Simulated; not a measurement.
# BP (F-43m): P_B, q = 0, part 2 of 2

Wanted: the geometry of P_B at charge 0 in BP (F-43m), and the states that it brings. We take a cell of 64 host atoms with 1 B taken out and 1 P put in.

Plane-wave PAW DFT, HSE06; relaxation and single points of a defect supercell.

So far: Starting point; Geometry, HSE06.

In doubt: the hybrid run may have settled on a false gap or state (step 2), so the values of those runs are not to be relied on; a hybrid run on one k-point (steps 2, 3), which bears on gaps, levels and energies.

## 2. Geometry, HSE06 (continued)

Level of this step: plane-wave PAW DFT, HSE06; relaxation of all atoms of a defect supercell.

Step by step:

```
step  energy less that of the first step (eV)  largest force component (eV/Å)
   1                                   0.0000                          3.5791
   2                                  -3.2786                          1.1522
   3                                  -3.7993                          0.8287
   4                                  -3.7122                          1.4839
   5                                  -3.8365                          0.1313
   6                                  -3.8385                          0.0911
   7                                  -3.8393                          0.0547
   8                                  -3.8381                          0.0547
   9                                  -3.8396                          0.0055
```

Relaxation steps 4, 8 were tried and not accepted.

The atoms that moved most (Å, from the sites as typed, ahead of the random displacement, the mean shift of all atoms taken out):

```
atom      dx      dy      dz  length
 P31  -0.124   0.124  -0.133   0.220
 P46   0.133   0.124   0.124   0.220
  P8  -0.124  -0.133   0.124   0.220
 P53   0.119  -0.119  -0.119   0.205
 P57  -0.059   0.059   0.059   0.102
 B28  -0.020  -0.010  -0.032   0.039
 B44   0.032  -0.010   0.020   0.039
 B19  -0.020  -0.032  -0.010   0.039
```

The largest force component ends at 0.0055 eV/Å, within the tolerance of 0.01 eV/Å. The energy fell by 3.84 eV, counted from the randomly displaced start.

Neighbours of P57 at the end:

```
atom  distance (Å)
  P8         2.132
 P31         2.132
 P46         2.133
 P53         2.252
 B27         3.120
 B42         3.120
 B12         3.120
 B19         3.214
 B58         3.214
 B59         3.214
 B28         3.214
 B34         3.214
 B44         3.214
```

## 3. Single point on the relaxed structure

This run also reports how far each state near the gap is spread, and the spin density at the nuclei.

Input file q0_M2.point/input.yaml:

```yaml
crystal:
  checkpoint: "../q0_M2.relax_smeared.run"
  host: checkpoint
basis:
  ecutwfc: 420
  xc_grid: 2
hamiltonian:
  xc: hse06
kpoints:
  mp_grid: { grid: [1, 1, 1] }
magnetization:
  spin_polarized: true
  initial_magnetization: 2
  spin_locking: { lock_magnetization: hard }
scf:
  occupations: { method: fermi_dirac, width: 0.01 }
  max_iter: 60
output:
  forces: true
  eigenvalues: true
  charged_corrections:
    epsilon: 9.3
    static_epsilon: 9.45
    defect_position: [0.5, 0.5, 0.5]
  eigenstates: { localisation: true }
  populations: true
  efg: {}
  write_density: true
  write_potential: true
  volumetric_format: npy
checkpoint:
  read: "../q0_M2.relax_smeared.run"
  write: "../q0_M2.point.run"
  compress: false
  write_wavefunctions: false
  write_every: 100000
```

On the command line:

```
$ dft run input.yaml --threads 4 --pin off --max-ram 11304MiB --backend cpu --events-out ev --progress --plain --runs-dir out
```

Numbers of over 12 decimals in the logs are rounded to 6 here.

What it wrote:

```text
[...]
Warning: at least one further symmetry operation maps every atom of the structure, as the run holds it, onto an atom to within 2.58e-5 (fractional), and is not used: no operation is sought that the atoms, as the run holds them, miss by more than 2.00e-5, [...]
crystal.checkpoint: the structure is that of <dir>, a `relax` run, at its step 9: its result, under hse06 at a charge of 0 e; 64 atoms read, 0 with a starting moment; crystal.structure_sha256 for this input is
[...]
Crystal: 64 atoms, lattice volume = 724.303 Å³
Basis set: ecut = 420 eV, 14147 PW (Γ), exchange–correlation on 128×128×128 points (8 copies of the dense FFT grid, shifted against one another)
Bands: 194, of which v1, the nominal top of the filled ones, is band 129 counted from 1 (128 counted from 0)
Symmetry: 1 space group operations
[...]
k-points: 1
[...]
Stability of the state it starts from, as read at its close in the collinear treatment: not read, because the functional holds exact exchange (a hybrid, or Hartree-Fock), whose exchange loop this test does not read (fock_operator); its run was given moments
[...]
Frozen-core exchange: fock
[...]
SCF iter   2: F=-29809.523053 eV  HF=-29809.523053 eV  |F-HF|=7.39e-10  |Δ(HF+E_count)|=   1.16e-9  Δρ=4.52e-7 (↑4.52e-7 ↓2.16e-7)  dr2=9.05e-10  dr2_m=6.86e-10  M=2.000 μB ∫|m|=2.188 μB  ethr=2.65e-12  ⟨swp⟩=5.5  Hψ=794  notcnv=0
SCF 1 converged in 2 iterations: F = -29809.523053 eV  dr2 = 9.05e-10
[...]
hybrid outer 1: dexx = +7.358e-10 eV, tail = 3.25e-9 eV
[...]
SCF iter   1: F=—  HF=-29809.523053 eV  |F-HF|=—  |Δ(HF+E_count)|=         —  Δρ=4.97e-7 (↑4.97e-7 ↓2.21e-7)  dr2=1.16e-9  dr2_m=7.96e-10  M=2.000 μB ∫|m|=2.188 μB  β_m=0.30  ethr=6.30e-12  ⟨swp⟩=9.0  Hψ=1047  notcnv=0
[...]
SCF iter   4: F=-29809.523053 eV  HF=-29809.523053 eV  |F-HF|=7.64e-11  |Δ(HF+E_count)|=  7.17e-10  Δρ=5.87e-8 (↑5.87e-8 ↓3.78e-8)  dr2=1.23e-10  dr2_m=1.04e-11  M=2.000 μB ∫|m|=2.188 μB  ethr=1.27e-12 (applied; sched 1.00e-12)  ⟨swp⟩=3.0  Hψ=661  notcnv=0
SCF 2 converged in 4 iterations: F = -29809.523053 eV  dr2 = 1.23e-10
[...]
Magnetization: 2.0000 μB (130.0000 up, 128.0000 down)
Absolute magnetization: 2.1938 μB (∫|ρ↑−ρ↓|, with the PAW one-centre terms)
[...]
Per-site moments (μB) at R_I (Å): [(0.00555808, 0.803935), (0.00132508, 0.800752), (0.00132196, 0.800745), [... 61 left out ...]
Free energy (F): -29809.523053 eV
[...]
Internal energy: -29809.523053 eV  (E = F + TS)
E sigma→0 (E₀):  -29809.523053 eV
Fermi energy:    10.934154 (↑ 11.119038, ↓ 10.213848) eV
[...]
--- Forces (eV/Å), atoms counted from 1 ---
  atom   1  B     -0.00120964    -0.00045101    -0.00106945
  atom   2  B      0.00040737    -0.00044233    -0.00040497
  [... 5 atoms left out ...]
  atom   8  P      0.00062017    -0.00511087     0.00142713
  [... 3 atoms left out ...]
  atom  12  B      0.00035536     0.00090326    -0.00147216
  [... 14 atoms left out ...]
  atom  27  B      0.00112930    -0.00120548     0.00029243
  [... 3 atoms left out ...]
  atom  31  P      0.00048071     0.00300640    -0.00453024
  [... 10 atoms left out ...]
  atom  42  B     -0.00073139    -0.00088925    -0.00070567
  [... 3 atoms left out ...]
  atom  46  P      0.00240167     0.00186933     0.00057296
  [... 6 atoms left out ...]
  atom  53  P     -0.00475286     0.00462307     0.00551261
  [... 3 atoms left out ...]
  atom  57  P      0.00515505    -0.00539495    -0.00431283
  [... 1 atom left out ...]
  atom  59  B      0.00023835     0.00011743    -0.00005045
  atom  60  B      0.00022016    -0.00105364    -0.00035296
  [... 4 atoms left out ...]
  max |Σ_I F_I| component: 1.59e-5 eV/Å
--- PAW observables at the nuclei: V_zz in 10²¹ V/m², potentials from the cell's mean, atoms counted from 1 ---
  [... 14 lines on atoms farther from the defect left out ...]
  atom   8  P  V_zz =    +8.459250   η = 0.0014   by run symmetry: allowed
            electrostatic potential = -1495.464844 V   contact ρ = 15997.932790 e/Å³   contact ρ_s (e/Å³): all electrons +0.393853, valence +0.372318
  [... 6 lines on atoms farther from the defect left out ...]
  atom  12  B  V_zz =    +0.235500   η = 0.2151   by run symmetry: allowed
[...]
atom  27  B  V_zz =    +0.235417   η = 0.2141   by run symmetry: allowed
[...]
atom  31  P  V_zz =    +8.458113   η = 0.0018   by run symmetry: allowed
[...]
atom  42  B  V_zz =    +0.235419   η = 0.2157   by run symmetry: allowed
[...]
atom  46  P  V_zz =    +8.458667   η = 0.0021   by run symmetry: allowed
[...]
atom  53  P  V_zz =    +6.836474   η = 0.0003   by run symmetry: allowed
[...]
atom  57  P  V_zz =    -2.947180   η = 0.0003   by run symmetry: allowed
[...]
atom  59  B  V_zz =    +0.275799   η = 0.2216   by run symmetry: allowed
[...]
atom  60  B  V_zz =    +0.181290   η = 0.5410   by run symmetry: allowed
[...]
--- Band table (eV) ---
[...]
--- Löwdin populations: 64 sites ---
  site symbol       q [e]    m [muB]
     0      B      3.7180     0.0137
     1      B      3.7138     0.0066
  [... 5 atoms left out ...]
     7      P      4.2637     0.0856
  [... 3 atoms left out ...]
    11      B      3.7344     0.0198
  [... 14 atoms left out ...]
    26      B      3.7344     0.0198
  [... 3 atoms left out ...]
    30      P      4.2637     0.0858
  [... 10 atoms left out ...]
    41      B      3.7343     0.0198
  [... 3 atoms left out ...]
    45      P      4.2638     0.0859
  [... 6 atoms left out ...]
    52      P      4.3636     0.2326
  [... 3 atoms left out ...]
    56      P      4.7825     0.2960
  [... 1 atom left out ...]
    58      B      3.7305     0.0088
    59      B      3.7319     0.0050
  [... 4 atoms left out ...]
  spilling = 0.009326 (of n_electrons = 258.000000)
```

The job ended after 92 s (4 threads of Arm Neoverse V1, shared host; peak memory 1.7 GiB).

From eigenstates.tsv, first k-point; energies on the run's zero. The participation number counts the atoms that a state is spread over, of 64; bands count from 0.

```
spin  band  energy (eV)  occupation  participation  largest share on  share
down   122        7.498        1.00           43.2               B11   0.04
down   123        7.498        1.00           43.2               B10   0.04
down   124        7.518        1.00           31.9                B1   0.07
down   125        9.380        1.00           62.7               B33   0.02
down   126        9.380        1.00           62.7                B9   0.02
down   127        9.392        1.00           62.9                B9   0.02
down   128       11.031        0.00           43.0               P53   0.06
down   129       11.465        0.00           58.4               P57   0.03
down   130       11.465        0.00           58.4               P57   0.03
down   131       11.573        0.00           34.7               P57   0.11
down   132       11.641        0.00           41.5               P57   0.09
  up   124        7.481        1.00           30.6                B1   0.07
  up   125        9.363        1.00           62.7                B9   0.02
  up   126        9.363        1.00           62.7               B17   0.02
  up   127        9.369        1.00           62.9                B9   0.02
  up   128       10.450        1.00           38.2               P53   0.06
  up   129       10.837        1.00           20.7               P57   0.17
  up   130       11.408        0.00           55.3               P57   0.04
  up   131       11.408        0.00           55.3               P57   0.04
  up   132       11.562        0.00           37.0               P57   0.10
  up   133       11.562        0.00           37.0               P57   0.10
  up   134       11.862        0.00           58.6                B1   0.03
```

Under HSE06 at the zone centre alone, the highest filled state is spin up, spread over 21 of 64 atoms, and the lowest empty one, 0.19 eV above it, is spin down, spread over 43 of 64 atoms.

Valence electrons by atom (Löwdin), nearest atoms first, with the excess over far atoms of the same element, which can also hold differences between inequivalent host sites (the log counts sites from 0):

```
atom  distance from the centre (Å)  electrons  excess
 P57                          0.10      4.782   0.566
 P53                          2.15      4.364   0.147
 P46                          2.16      4.264   0.047
 P31                          2.16      4.264   0.047
  P8                          2.17      4.264   0.047
 B42                          3.20      3.734   0.013
 B27                          3.20      3.734   0.013
 B12                          3.20      3.734   0.013
```

The largest moments in the atoms' spheres: P57 0.12, P53 0.07, P46 0.03, P31 0.03, P8 0.03, B9 0.02 μB.

Contact couplings A = (2/3) μ0 ge μB gN μN ρs / (2S h), for each element's most abundant magnetic isotope:

```
atom  isotope  distance from the centre (Å)  contact spin density (e/Å³)  A (MHz)
 P57      31P                          0.10                         5.45    732.0
 P53      31P                          2.15                         2.52    337.7
 P21      31P                          3.73                        0.740     99.3
 P37      31P                          3.73                        0.739     99.2
 P61      31P                          3.72                        0.738     99.1
  P5      31P                          4.91                        0.451     60.5
 P29      31P                          4.91                        0.450     60.4
 P45      31P                          4.91                        0.449     60.3
 P46      31P                          2.16                        0.397     53.3
 P31      31P                          2.16                        0.396     53.2
```

Spin density in the ac plane at fractional y = 0.500, through the centre, with atoms of B and P within 0.45 Å of it.

Ten even steps from '0' (-0.003 e/Å³) to '9' (0.064 e/Å³), each cell a mean:
```
1100000000010000000000011
1100000000000000000011000
0000000000000000000011100
0000000010000000000011000
0000000000000000000000000
0000000000000000000000000
0000000000110000000000000
0000100011110001100011100
0000000112331001210001100
0000000123784112211000001
1000000113894342211000001
0000000012541352100000001
1000000000133430000000001
1000000000145310000000011
0000000011222000110000000
0000000012211001110000000
0000000001110001100000000
0000000000000000000000000
0011000000000000000011100
0011100010000000000111100
0011100011000000000111100
0000000011000000000011000
1100000000110110000000001
1100000000011110000000011
```
Columns run along a (9.0 Å), rows up along c (9.0 Å). Atoms in or near the plane, at fractional coordinates: B at (0.00, 0.00), B at (0.25, 0.25), B at (0.00, 0.50), B at (0.25, 0.75), B at (0.50, 0.00), B at (0.75, 0.25), P at (0.49, 0.51), B at (0.75, 0.75).

Valence density in the ac plane at fractional y = 0.500, through the centre, with atoms of B and P within 0.45 Å of it. It is the smooth field of the valence electrons, not physical close to the nuclei.

Ten even steps from '0' (0.05 e/Å³) to '9' (0.70 e/Å³), each cell a mean:
```
8963100013698984200002589
8863211123678874211113478
4444333334444444333334444
1234566654321123566665321
0024799974200013589996310
0014895974100002597696210
0014798973100002589896310
0124688753210012468875311
2334444333343333334444433
6654221124688864211123456
9963100014996795200012589
6963100014961495100002488
8963100013875795100002489
8763210113689974210012578
4444332223444443322234444
1234566543211112455665322
0024799963100002589995310
0014896973100002597696210
0014897974100012598896310
1124788864211113578885321
3334454444333334444454433
6654321224566664321123456
9963100013699985210012589
5973100013696894200002488
```
Columns run along a (9.0 Å), rows up along c (9.0 Å). Atoms in or near the plane, at fractional coordinates: B at (0.00, 0.00), B at (0.25, 0.25), B at (0.00, 0.50), B at (0.25, 0.75), B at (0.50, 0.00), B at (0.75, 0.25), P at (0.49, 0.51), B at (0.75, 0.75).

Electrostatic potential energy in the ac plane at fractional y = 0.500, through the centre, with atoms of B and P within 0.45 Å of it. With pseudopotentials it is smooth inside the atoms' cores, unlike the true potential.

Values in eV, 13 rows by 16 columns, each cell a mean:
```
-22   3  10  11  11  10   7 -14 -22   3  10  11  11  10   7 -14
  9   8   8   9   9   8   8   9   9   8   8   9   9   8   8   9
 11  10   7 -17 -25   3  10  11  11  10   8 -15 -26   1  10  11
 12  11   6 -24 -32   2  10  11  11  11   8 -21 -34  -1  10  11
 10   8   7   7   7   9   9   7   7   8   9   7   6   8   8  10
-12   5   9  11  11  10   1 -26 -29  -2   9  11  11  10   7  -6
-40  -1  10  11  12  10  -5 -43 -45 -10   9  12  12  11   6 -29
  0   7   8  10  11   9   6  -6  -8   5   9  11  11   9   8   2
 11   9   8   3   1   8   9  10  10  10   9   3   0   7   8  10
 12  11   6 -30 -40   0  11  12  12  11   7 -28 -41  -3  10  12
 11  10   7  -7 -13   5   9  11  11  10   8  -6 -13   4   9  11
  6   8   8  10  10   9   8   6   5   8   8  10  10   9   8   7
-34   0  10  11  12  11   7 -24 -34   0  10  11  12  11   7 -24
```
Columns run along a (9.0 Å; values clipped at the 3rd and 97th percentile), rows up along c (9.0 Å). Atoms in or near the plane, at fractional coordinates: B at (0.00, 0.00), B at (0.25, 0.25), B at (0.00, 0.50), B at (0.25, 0.75), B at (0.50, 0.00), B at (0.75, 0.25), P at (0.49, 0.51), B at (0.75, 0.75).

From the caveats of place-levels on the HSE06 run of this state at the zone centre alone, each cut to its opening words:

- charge 0 (2 μB): its only k-point is the zone centre, where a defect's energies can be off by tenths of an eV or more
- charge 0 (2 μB): flagged: gap may close across zone
- charge 0 (2 μB): flagged: stability check not made

## 4. Outcome

```
charge                                                                 : 0
total moment                                                           : 2.00 μB, locked in the input
energy over the lowest state of this charge, uncorrected               : 0.43 eV
energy gained in the first finished relaxation of this state as set up : 3.84 eV, from the randomly displaced start
largest displacement from the ideal sites                              : 0.22 Å
neighbours of P57                                                      : P 2.13, P 2.13, P 2.13, P 2.25, B 3.12, B 3.12, B 3.12 Å
move of P57 off its site                                               : 0.10 Å
highest filled state at the first k-point                              : spin up, spread over 21 of 64 atoms
lowest empty state at the first k-point                                : 0.19 eV above it, spin down, spread over 43 of 64 atoms
largest contact hyperfine coupling                                     : 732 MHz (31P, P57)
```

What this shows: At charge 0 the cell relaxes by 3.84 eV from its start (a figure that depends in part on that start) in its first finished relaxation; after the last one (HSE06) atoms stand up to 0.22 Å from the ideal sites; at the first k-point the highest filled state is spread over 21 of 64 atoms and the lowest empty one lies 0.19 eV above it. place-levels (HSE06) holds charge 0 at 0 μB (lowest) and 2 μB (0.43 eV over the lowest). Another run of this charge, with another spin or start, lies 0.43 eV lower under HSE06 at the zone centre alone, so this is not the ground state. The energy fell by 3.840 eV from the randomly displaced start; against the sites as typed, P31 ends farthest off, by 0.22 Å, once the mean shift is taken out. What this leaves open: sampling at the zone centre alone can move energies of charged and open-shell states by tenths of an eV or more in cells of this size; the images are only 9.0 Å apart.

[Logs are printed without paths, hosts, clocks, repeated set-up lines and the standing remarks that a program may print on its own settings, such as how far it seeks lower states.]

[Hosts, paths, dates, database ids (printed as entryN), source tags and the programs' standing remarks are cut or masked in the printed files.]

[A defect's name tells the site on which it was built; relaxed atoms can leave that site.]

[For some hosts the program warned that the k-mesh of the response run may be too coarse for force constants and the static dielectric constant; such warnings are not shown here.]
